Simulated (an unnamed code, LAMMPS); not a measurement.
# Settings and their price: 47In2O3-53ZnO (mol %) with crystalline order left by the classical run (65 atoms)

Density of this cell: 6.54 g/cm³. The cell holds 65 atoms: 18 In, 10 Zn and 37 O. Cell: a = 9.441 Å, b = 9.441 Å, c = 9.441 Å, α = 90.0°, β = 90.0°, γ = 90.0°. 65 atoms (18 Sc, 10 Zn, 37 O) placed at random at 4.13 g/cm³, melted at 5000 K for 10 ps at fixed volume with the Morse and Coulomb pair potential with partial charges (Pedone, Malavasi, Menziani, Cormack and Segre, J. Phys. Chem. B 110, 11780 (2006)). Quenched from 5000 K to 300 K at 300 K/ps and fixed volume, held 10 ps at zero pressure, then minimised at fixed cell. Then Sc was replaced by In and the cell scaled by 1.027 (the potential has no terms for the new elements, so the cell is a start for a DFT relaxation).

Geometry: as built.

Reference run: Kohn-Sham DFT, PBE, PAW (set soft_2), plane waves (unnamed code), cutoff 420 eV, Γ point, gaussian smearing of 0.05 eV.

```
r.m.s. force component                           : 0.3512 eV/Å
pressure                                         : 1.691 GPa
gap (highest filled to lowest empty level) : 0.3136 eV
SCF cycles                                       : 10
time                                             : 8.4 s on 4 threads of Intel Xeon Platinum 8488C (Sapphire Rapids), shared host
```

**Question.** The same geometry is run again with each of these changes. How far do the results move, and how long does each run take?
- functional HSE06
- functional r2SCAN (500 eV)
- functional LDA
- functional PBE0
- functional PBEsol
- functional B3LYP

Differences are against the plane-wave reference (Kohn-Sham DFT, PBE, PAW (set soft_2), plane waves), whose r.m.s. force component is 0.351 eV/Å. Times are for 4 threads of Intel Xeon Platinum 8488C (Sapphire Rapids), shared host. The reference's time includes grids, which some other runs skip.

| run | Δ force, r.m.s. (meV/Å) | share of r.m.s. force (%) | Δ pressure (GPa) | Δ gap (eV) | cycles | time | host memory (GiB) |
| --- | --- | --- | --- | --- | --- | --- | --- |
| reference | - | - | - | - | 10 | 8.4 s | 1.2 |
| functional HSE06 | 112 | 31.9 | -6.44 | 1.52 | 24 | 2.7 min | 2.8 |
| functional r2SCAN (500 eV) | 58.5 | 16.7 | -6.12 | 0.485 | 11 | 21 s | 2.5 |
| functional LDA | 122 | 34.8 | -10.8 | -0.0933 | 12 | 9.7 s | 1.2 |
| functional PBE0 | 111 | 31.6 | -6.59 | 2.25 | 24 | 2.4 min | 2.8 |
| functional PBEsol | 58.9 | 16.8 | -5.84 | -0.0701 | 12 | 8.2 s | 1.2 |
| functional B3LYP | 74.6 | 21.2 | -1.74 | 1.85 | 23 | 2 min | 2.8 |

Among the changes of functional, dispersion, potentials or spin set against this reference, functional LDA moves the forces most, by 122 meV/Å r.m.s. (35 %). The gap changes by +1.52 eV with HSE06. 

[Logs are printed without paths, hosts, clocks, repeated set-up lines and the standing remarks that a program may print on its own settings, such as how far it seeks lower states.]

[Hosts, paths, dates, database ids (printed as entryN), source tags and the programs' standing remarks are cut or masked in the printed files.]
